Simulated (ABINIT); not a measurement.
# Beyond one shot: CuCl (Nantokite), part 4 of 4

How far does self-consistency move the gap of CuCl (Nantokite)?

ABINIT 10.8.3; PBE and many-body steps on it, plane waves. Known limits of the many-body steps: not at the basis limit; d shell near the gap, gap tends to lie low; coarse k mesh.

So far. Step 20 (QSGW, cycle 6): Against the cycle before, the gap moves by −0.023 eV.

The database entry behind the starting cell differs from later determinations by our own check (0.1 to 0.3 % short, probably kX units), so it need not match the best structure at ambient conditions.

In doubt: a PseudoDojo file used here is known to give poor structures and forces, which bears on pressures, cells, forces and phonons.

**23. QSGW, cycle 7**

This step: QSGW on PBE, plane waves, norm-conserving pseudopotentials.

run.abi reads:

```
acell 3*1.0 Angstrom
rprim 
  -0.000000000000 2.702850000000 2.702850000000
  2.702850000000 -0.000000000000 2.702850000000
  2.702850000000 2.702850000000 -0.000000000000
ntypat 2
znucl 29 17
natom 2
typat 1 2
xred 
  0.000000000000 0.000000000000 0.000000000000
  0.250000000000 0.250000000000 0.250000000000
pp_dirpath "pseudos"
pseudos "Cu.upf, Cl.upf"
ecut 42
ngkpt 4 4 4
nshiftk 1
shiftk 0 0 0
kptopt 1
chksymbreak 0
istwfk *1
occopt 1
irdwfk 1
optdriver 4
nband 77
gwcalctyp 28
ecutsigx 42
symsigma 0
nkptgw 8
kptgw 
  0.0000000000 0.0000000000 0.0000000000
  0.2500000000 0.0000000000 0.0000000000
  0.5000000000 0.0000000000 0.0000000000
  0.2500000000 0.2500000000 0.0000000000
  0.5000000000 0.2500000000 0.0000000000
  -0.2500000000 0.2500000000 0.0000000000
  0.5000000000 0.5000000000 0.0000000000
  -0.2500000000 0.5000000000 0.2500000000
bdgw 
  6 23
  6 23
  6 23
  6 23
  6 23
  6 23
  6 23
  6 23
ecuteps 5
irdscr 1
ppmodel 1
irdqps 1
rhoqpmix 0.3
indata_prefix "in"
outdata_prefix "out"
tmpdata_prefix "tmp"
```

Command:

```console
$ OMP_NUM_THREADS=1 mpirun -n 4 abinit run.abi > log
```

Numbers of over 12 decimals in the logs are rounded to 6 here.

Log:

```text
.Version 10.8.3 of ABINIT. v10.8.2 released Aug 2026.

 Symmetries : space group F-4 3 m (#216); Bravais cF (face-center cubic)
[... echo of the input left out ...]
== DATASET  1 ==================================================================
-   mpi_nproc: 4, omp_nthreads: 1 (-1 if OMP is not activated)

--- !DatasetInfo
iteration_state: {dtset: 1, }
dimensions: {natom: 2, nkpt: 8, mband: 77, nsppol: 1, nspinor: 1, nspden: 1, mpw: 3490, }
cutoff_energies: {ecut:  42.0, pawecutdg:  -1.0, }
[...]
.  kptgw no:  3; Maximum DeltaE = (  -0.003  -0.007) for band index:  5
[...]
.  kptgw no:  7; Maximum DeltaE = (   0.010   0.002) for band index:  6
.  kptgw no:  8; Maximum DeltaE = (   0.010   0.000) for band index:  6

== END DATASET(S) ==============================================================
================================================================================

 -outvars: echo values of variables after computation  --------
           etotal      0.0000000000E+00
            nband          77
             nkpt           8
          spgroup         216
 [... the other variables as echoed above ...]

 Calculation completed.
```

It took 1.9 min on 4 MPI ranks of Arm Neoverse V2, shared host; peak memory 1.5 GiB.

Numbers from this step:

```yaml
quasiparticle_gap_on_the_mesh: 2.386 eV
gap_of_the_density_functional_on_the_mesh: 0.5333 eV
k_of_the_valence_top: 0, 0, 0
k_of_the_conduction_bottom: 0, 0, 0
least_direct_quasiparticle_gap_on_the_computed_points: 2.386 eV
```

Against the cycle before, the gap moves by −0.037 eV.

**24. Screening, 4×4×4 mesh, 77 bands, screening to 136.1 eV**

This step: RPA screening on PBE, plane waves, norm-conserving pseudopotentials.

run.abi reads:

```
acell 3*1.0 Angstrom
rprim 
  -0.000000000000 2.702850000000 2.702850000000
  2.702850000000 -0.000000000000 2.702850000000
  2.702850000000 2.702850000000 -0.000000000000
ntypat 2
znucl 29 17
natom 2
typat 1 2
xred 
  0.000000000000 0.000000000000 0.000000000000
  0.250000000000 0.250000000000 0.250000000000
pp_dirpath "pseudos"
pseudos "Cu.upf, Cl.upf"
ecut 42
ngkpt 4 4 4
nshiftk 1
shiftk 0 0 0
kptopt 1
chksymbreak 0
istwfk *1
occopt 1
irdwfk 1
optdriver 3
nband 77
ecuteps 5
inclvkb 2
awtr 1
symchi 1
gwcalctyp 28
mbpt_sciss 2.143 eV
nqptdm 1
qptdm 
  0 0 0
indata_prefix "in"
outdata_prefix "out"
tmpdata_prefix "tmp"
```

Log:

```text
.Version 10.8.3 of ABINIT. v10.8.2 released Aug 2026.

 Symmetries : space group F-4 3 m (#216); Bravais cF (face-center cubic)
[... echo of the input left out ...]
== DATASET  1 ==================================================================
-   mpi_nproc: 4, omp_nthreads: 1 (-1 if OMP is not activated)

--- !DatasetInfo
iteration_state: {dtset: 1, }
dimensions: {natom: 2, nkpt: 8, mband: 77, nsppol: 1, nspinor: 1, nspden: 1, mpw: 3490, }
cutoff_energies: {ecut:  42.0, pawecutdg:  -1.0, }
[...]
[... chi0 elements left out ...]
 For q-point:  0.000010 0.000020 0.000030
  dielectric constant =   5.8436
  dielectric constant without local fields =   6.1538

  Average fulfillment of the sum rule on Im[epsilon] for q-point    1 :     43.44  [%]
[... wings left out ...]
== END DATASET(S) ==============================================================
================================================================================

 -outvars: echo values of variables after computation  --------
           etotal      0.0000000000E+00
            nband          77
             nkpt           8
          spgroup         216
 [... the other variables as echoed above ...]

 Calculation completed.
```

Run time: 4 s. Hardware: 4 MPI ranks; peak memory 0.52 GiB.

This step gave:

* ε∞ with local fields, on this mesh, along the program's q direction: 5.844
* the same without local fields: 6.154
* plasma frequency: 30.13 eV
* plane waves in the screening matrix: 137

This screening uses the functional's bands under a rigid shift, the mean opening of the cycle before.

**25. Screening, 4×4×4 mesh, 77 bands, screening to 136.1 eV**

This step: RPA screening on PBE from quasiparticle energies and orbitals, plane waves, norm-conserving pseudopotentials.

Changes to run.abi since step 24:

```diff
@@ -29,7 +29,13 @@
 symchi 1
+irdqps 1
 gwcalctyp 28
-mbpt_sciss 2.143 eV
-nqptdm 1
+nqptdm 7
 qptdm 
-  0 0 0
+  0.2500000000 0.0000000000 0.0000000000
+  0.5000000000 0.0000000000 0.0000000000
+  0.2500000000 0.2500000000 0.0000000000
+  0.5000000000 0.2500000000 0.0000000000
+  -0.2500000000 0.2500000000 0.0000000000
+  0.5000000000 0.5000000000 0.0000000000
+  -0.2500000000 0.5000000000 0.2500000000
 indata_prefix "in"
```

mrgscr.stdin reads:

```
2
merged
q0_SCR
out_SCR
1
```

Command:

```console
$ OMP_NUM_THREADS=1 mpirun -n 4 abinit run.abi > log; mrgscr < mrgscr.stdin
```

Log:

```text
.Version 10.8.3 of ABINIT. v10.8.2 released Aug 2026.

 Symmetries : space group F-4 3 m (#216); Bravais cF (face-center cubic)
[... echo of the input left out ...]
== DATASET  1 ==================================================================
-   mpi_nproc: 4, omp_nthreads: 1 (-1 if OMP is not activated)

--- !DatasetInfo
iteration_state: {dtset: 1, }
dimensions: {natom: 2, nkpt: 8, mband: 77, nsppol: 1, nspinor: 1, nspden: 1, mpw: 3490, }
cutoff_energies: {ecut:  42.0, pawecutdg:  -1.0, }
[...]
q-point number  1        q = ( 0.250000, 0.000000, 0.000000) [r.l.u.]
--------------------------------------------------------------------------------
[... chi0 elements left out ...]
  Average fulfillment of the sum rule on Im[epsilon] for q-point    2 :     55.91  [%]

--------------------------------------------------------------------------------
  q-point number  2        q = ( 0.500000, 0.000000, 0.000000) [r.l.u.]
--------------------------------------------------------------------------------
[... chi0 elements left out ...]
  Average fulfillment of the sum rule on Im[epsilon] for q-point    3 :     50.50  [%]

 [... 5 further q-points ...]
```

Run time: 11 s. Hardware: 4 MPI ranks; peak memory 0.6 GiB; 43 s of CPU time.

Numbers from this step:

* plasma frequency: 30.13 eV
* plane waves in the screening matrix: 137

This screening reads the quasiparticle levels of the cycle before.

**26. QSGW, cycle 8**

This step: QSGW on PBE, plane waves, norm-conserving pseudopotentials.

Changes to run.abi since step 25:

```diff
@@ -23,12 +23,10 @@
 irdwfk 1
-optdriver 3
+optdriver 4
 nband 77
-ecuteps 5
-inclvkb 2
-awtr 1
-symchi 1
-irdqps 1
 gwcalctyp 28
-nqptdm 7
-qptdm 
+ecutsigx 42
+symsigma 0
+nkptgw 8
+kptgw 
+  0.0000000000 0.0000000000 0.0000000000
   0.2500000000 0.0000000000 0.0000000000
@@ -40,2 +38,16 @@
   -0.2500000000 0.5000000000 0.2500000000
+bdgw 
+  6 23
+  6 23
+  6 23
+  6 23
+  6 23
+  6 23
+  6 23
+  6 23
+ecuteps 5
+irdscr 1
+ppmodel 1
+irdqps 1
+rhoqpmix 0.3
 indata_prefix "in"
```

Command:

```console
$ OMP_NUM_THREADS=1 mpirun -n 4 abinit run.abi > log
```

Log:

```text
.Version 10.8.3 of ABINIT. v10.8.2 released Aug 2026.

 Symmetries : space group F-4 3 m (#216); Bravais cF (face-center cubic)
[... echo of the input left out ...]
== DATASET  1 ==================================================================
-   mpi_nproc: 4, omp_nthreads: 1 (-1 if OMP is not activated)

--- !DatasetInfo
iteration_state: {dtset: 1, }
dimensions: {natom: 2, nkpt: 8, mband: 77, nsppol: 1, nspinor: 1, nspden: 1, mpw: 3490, }
cutoff_energies: {ecut:  42.0, pawecutdg:  -1.0, }
[...]
.  kptgw no:  3; Maximum DeltaE = (  -0.010  -0.007) for band index:  4
[...]
.  kptgw no:  7; Maximum DeltaE = (  -0.009  -0.000) for band index: 17
.  kptgw no:  8; Maximum DeltaE = (  -0.008  -0.001) for band index: 18

== END DATASET(S) ==============================================================
================================================================================

 -outvars: echo values of variables after computation  --------
           etotal      0.0000000000E+00
            nband          77
             nkpt           8
          spgroup         216
 [... the other variables as echoed above ...]

 Calculation completed.
```

Wall time 1.9 min (4 MPI ranks); peak memory 1.5 GiB.

Numbers from this step:

```yaml
quasiparticle_gap_on_the_mesh: 2.362 eV
gap_of_the_density_functional_on_the_mesh: 0.5333 eV
k_of_the_valence_top: 0, 0, 0
k_of_the_conduction_bottom: 0, 0, 0
least_direct_quasiparticle_gap_on_the_computed_points: 2.362 eV
```

Against the cycle before, the gap moves by −0.024 eV.

**27. Screening, 4×4×4 mesh, 77 bands, screening to 136.1 eV**

This step: RPA screening on PBE, plane waves, norm-conserving pseudopotentials.

run.abi reads:

```
acell 3*1.0 Angstrom
rprim 
  -0.000000000000 2.702850000000 2.702850000000
  2.702850000000 -0.000000000000 2.702850000000
  2.702850000000 2.702850000000 -0.000000000000
ntypat 2
znucl 29 17
natom 2
typat 1 2
xred 
  0.000000000000 0.000000000000 0.000000000000
  0.250000000000 0.250000000000 0.250000000000
pp_dirpath "pseudos"
pseudos "Cu.upf, Cl.upf"
ecut 42
ngkpt 4 4 4
nshiftk 1
shiftk 0 0 0
kptopt 1
chksymbreak 0
istwfk *1
occopt 1
irdwfk 1
optdriver 3
nband 77
ecuteps 5
inclvkb 2
awtr 1
symchi 1
gwcalctyp 28
mbpt_sciss 2.120 eV
nqptdm 1
qptdm 
  0 0 0
indata_prefix "in"
outdata_prefix "out"
tmpdata_prefix "tmp"
```

Log:

```text
.Version 10.8.3 of ABINIT. v10.8.2 released Aug 2026.

 Symmetries : space group F-4 3 m (#216); Bravais cF (face-center cubic)
[... echo of the input left out ...]
== DATASET  1 ==================================================================
-   mpi_nproc: 4, omp_nthreads: 1 (-1 if OMP is not activated)

--- !DatasetInfo
iteration_state: {dtset: 1, }
dimensions: {natom: 2, nkpt: 8, mband: 77, nsppol: 1, nspinor: 1, nspden: 1, mpw: 3490, }
cutoff_energies: {ecut:  42.0, pawecutdg:  -1.0, }
[...]
[... chi0 elements left out ...]
 For q-point:  0.000010 0.000020 0.000030
  dielectric constant =   5.8687
  dielectric constant without local fields =   6.1795

  Average fulfillment of the sum rule on Im[epsilon] for q-point    1 :     43.42  [%]
[... wings left out ...]
== END DATASET(S) ==============================================================
================================================================================

 -outvars: echo values of variables after computation  --------
           etotal      0.0000000000E+00
            nband          77
             nkpt           8
          spgroup         216
 [... the other variables as echoed above ...]

 Calculation completed.
```

Run time: 4 s. Hardware: 4 MPI ranks; peak memory 0.52 GiB; 16 s of CPU time.

This step gave:

```yaml
eps_infinity_with_local_fields_on_this_mesh_along_the_program_s_q_direction: 5.869
the_same_without_local_fields: 6.179
plasma_frequency: 30.13 eV
plane_waves_in_the_screening_matrix: 137
```

This screening uses the functional's bands under a rigid shift, the mean opening of the cycle before.

**28. Screening, 4×4×4 mesh, 77 bands, screening to 136.1 eV**

This step: RPA screening on PBE from quasiparticle energies and orbitals, plane waves, norm-conserving pseudopotentials.

Changes to run.abi since step 27:

```diff
@@ -29,7 +29,13 @@
 symchi 1
+irdqps 1
 gwcalctyp 28
-mbpt_sciss 2.120 eV
-nqptdm 1
+nqptdm 7
 qptdm 
-  0 0 0
+  0.2500000000 0.0000000000 0.0000000000
+  0.5000000000 0.0000000000 0.0000000000
+  0.2500000000 0.2500000000 0.0000000000
+  0.5000000000 0.2500000000 0.0000000000
+  -0.2500000000 0.2500000000 0.0000000000
+  0.5000000000 0.5000000000 0.0000000000
+  -0.2500000000 0.5000000000 0.2500000000
 indata_prefix "in"
```

mrgscr.stdin is that of step 25.

Command:

```console
$ OMP_NUM_THREADS=1 mpirun -n 4 abinit run.abi > log; mrgscr < mrgscr.stdin
```

Log:

```text
.Version 10.8.3 of ABINIT. v10.8.2 released Aug 2026.

 Symmetries : space group F-4 3 m (#216); Bravais cF (face-center cubic)
[... echo of the input left out ...]
== DATASET  1 ==================================================================
-   mpi_nproc: 4, omp_nthreads: 1 (-1 if OMP is not activated)

--- !DatasetInfo
iteration_state: {dtset: 1, }
dimensions: {natom: 2, nkpt: 8, mband: 77, nsppol: 1, nspinor: 1, nspden: 1, mpw: 3490, }
cutoff_energies: {ecut:  42.0, pawecutdg:  -1.0, }
[...]
q-point number  1        q = ( 0.250000, 0.000000, 0.000000) [r.l.u.]
--------------------------------------------------------------------------------
[... chi0 elements left out ...]
  Average fulfillment of the sum rule on Im[epsilon] for q-point    2 :     55.90  [%]

--------------------------------------------------------------------------------
  q-point number  2        q = ( 0.500000, 0.000000, 0.000000) [r.l.u.]
--------------------------------------------------------------------------------
[... chi0 elements left out ...]
  Average fulfillment of the sum rule on Im[epsilon] for q-point    3 :     50.49  [%]

 [... 5 further q-points ...]
```

Elapsed: 11 s, on 4 MPI ranks; peak memory 0.6 GiB; 43 s of CPU time.

Numbers from this step:

| Item | Value |
| --- | --- |
| plasma frequency | 30.13 eV |
| plane waves in the screening matrix | 137 |

This screening reads the quasiparticle levels of the cycle before.

**29. QSGW, cycle 9**

This step: QSGW on PBE, plane waves, norm-conserving pseudopotentials.

Changes to run.abi since step 28:

```diff
@@ -23,12 +23,10 @@
 irdwfk 1
-optdriver 3
+optdriver 4
 nband 77
-ecuteps 5
-inclvkb 2
-awtr 1
-symchi 1
-irdqps 1
 gwcalctyp 28
-nqptdm 7
-qptdm 
+ecutsigx 42
+symsigma 0
+nkptgw 8
+kptgw 
+  0.0000000000 0.0000000000 0.0000000000
   0.2500000000 0.0000000000 0.0000000000
@@ -40,2 +38,16 @@
   -0.2500000000 0.5000000000 0.2500000000
+bdgw 
+  6 23
+  6 23
+  6 23
+  6 23
+  6 23
+  6 23
+  6 23
+  6 23
+ecuteps 5
+irdscr 1
+ppmodel 1
+irdqps 1
+rhoqpmix 0.3
 indata_prefix "in"
```

Command:

```console
$ OMP_NUM_THREADS=1 mpirun -n 4 abinit run.abi > log
```

Log:

```text
.Version 10.8.3 of ABINIT. v10.8.2 released Aug 2026.

 Symmetries : space group F-4 3 m (#216); Bravais cF (face-center cubic)
[... echo of the input left out ...]
== DATASET  1 ==================================================================
-   mpi_nproc: 4, omp_nthreads: 1 (-1 if OMP is not activated)

--- !DatasetInfo
iteration_state: {dtset: 1, }
dimensions: {natom: 2, nkpt: 8, mband: 77, nsppol: 1, nspinor: 1, nspden: 1, mpw: 3490, }
cutoff_energies: {ecut:  42.0, pawecutdg:  -1.0, }
[...]
.  kptgw no:  3; Maximum DeltaE = (  -0.006   0.000) for band index: 16
[...]
.  kptgw no:  7; Maximum DeltaE = (  -0.006  -0.000) for band index: 17
.  kptgw no:  8; Maximum DeltaE = (  -0.008  -0.001) for band index: 18

== END DATASET(S) ==============================================================
================================================================================

 -outvars: echo values of variables after computation  --------
           etotal      0.0000000000E+00
            nband          77
             nkpt           8
          spgroup         216
 [... the other variables as echoed above ...]

 Calculation completed.
```

It took 1.9 min on 4 MPI ranks; peak memory 1.5 GiB.

This step gave:

```yaml
quasiparticle_gap_on_the_mesh: 2.353 eV
gap_of_the_density_functional_on_the_mesh: 0.5333 eV
k_of_the_valence_top: 0, 0, 0
k_of_the_conduction_bottom: 0, 0, 0
least_direct_quasiparticle_gap_on_the_computed_points: 2.353 eV
```

Against the cycle before, the gap moves by −0.009 eV.

**30. The runs together**

Times are wall times on 4 MPI ranks of Arm Neoverse V2, shared host, good to a factor of about two. A run's time includes the screening step that it read.

```tsv
run	mesh	bands	screening cutoff (eV)	DFT gap (eV)	gap on the mesh (eV)	direct (eV)	ε∞ used	time
G0W0	4×4×4	77	136.1	0.533	1.136	1.136	15.02	16 s
QSGW, cycle 1	4×4×4	77	136.1	0.533	1.302	1.302	15.02	2.1 min
QSGW, cycle 2	4×4×4	77	136.1	0.533	1.801	1.801	7.74	2.1 min
QSGW, cycle 3	4×4×4	77	136.1	0.533	2.192	2.192	6.62	2.1 min
QSGW, cycle 4	4×4×4	77	136.1	0.533	2.396	2.396	6.06	2.1 min
QSGW, cycle 5	4×4×4	77	136.1	0.533	2.446	2.446	5.83	2.1 min
QSGW, cycle 6	4×4×4	77	136.1	0.533	2.423	2.423	5.78	2.1 min
QSGW, cycle 7	4×4×4	77	136.1	0.533	2.386	2.386	5.81	2.1 min
QSGW, cycle 8	4×4×4	77	136.1	0.533	2.362	2.362	5.84	2.1 min
QSGW, cycle 9	4×4×4	77	136.1	0.533	2.353	2.353	5.87	2.1 min
```

**31. What came out**

* G0W0: 1.136 eV
* QSGW, cycle 1: 1.302 eV
* QSGW, cycle 2: 1.801 eV
* QSGW, cycle 3: 2.192 eV
* QSGW, cycle 4: 2.396 eV
* QSGW, cycle 5: 2.446 eV
* QSGW, cycle 6: 2.423 eV
* QSGW, cycle 7: 2.386 eV
* QSGW, cycle 8: 2.362 eV
* QSGW, cycle 9: 2.353 eV
* known limits: not at the basis limit; d shell near the gap, gap tends to lie low; coarse k mesh

In words: Only the bands that the input lists are updated; the others, empty or deep, keep the functional's energies or take a rigid shift. QSGW ends at 2.35 eV, +1.22 eV from G0W0, after 9 cycles that took 19 min beside the first screening; the last moved the gap by 0.009 eV. Bands and cutoff are finite, so the gap is not at the basis limit. The miss can reach some tenths of an eV and take either sign; the mesh is an error of its own. The 4×4×4 mesh is coarse for this cell, which bears on the long-range parts of exchange and screening. In the updated screening the q = 0 part is built from Kohn-Sham bands under a rigid shift, the other q from the quasiparticle levels. A d shell, filled or nearly so, lies near the gap. One-shot GW converges very slowly in bands there, not always from below, and on a semilocal start the gap tends to come out low; starts rich in exact exchange can overshoot instead.

[Paths, hosts, dates, memory and timing lines, banners, echoed tables and standing remarks are left out of the program output.]

[Logs are printed without paths, hosts, clocks, repeated set-up lines and the standing remarks that a program may print on its own settings, such as how far it seeks lower states.]

[Runs of the session that timed out or met a known fault of the program may be left out.]

[Hosts, paths, dates, database ids (printed as entryN), source tags and the programs' standing remarks are cut or masked in the printed files.]

[G0W0 gaps are taken among the corrected bands and points alone; a level outside them can change the order at an edge.]

[Where the unnamed code stands beside ABINIT at settings called matched, ABINIT's density can come from a denser mesh and the files from another edition; pairs whose starting gaps differed by over 0.03 eV were left out, so agreement reads better than it is.]
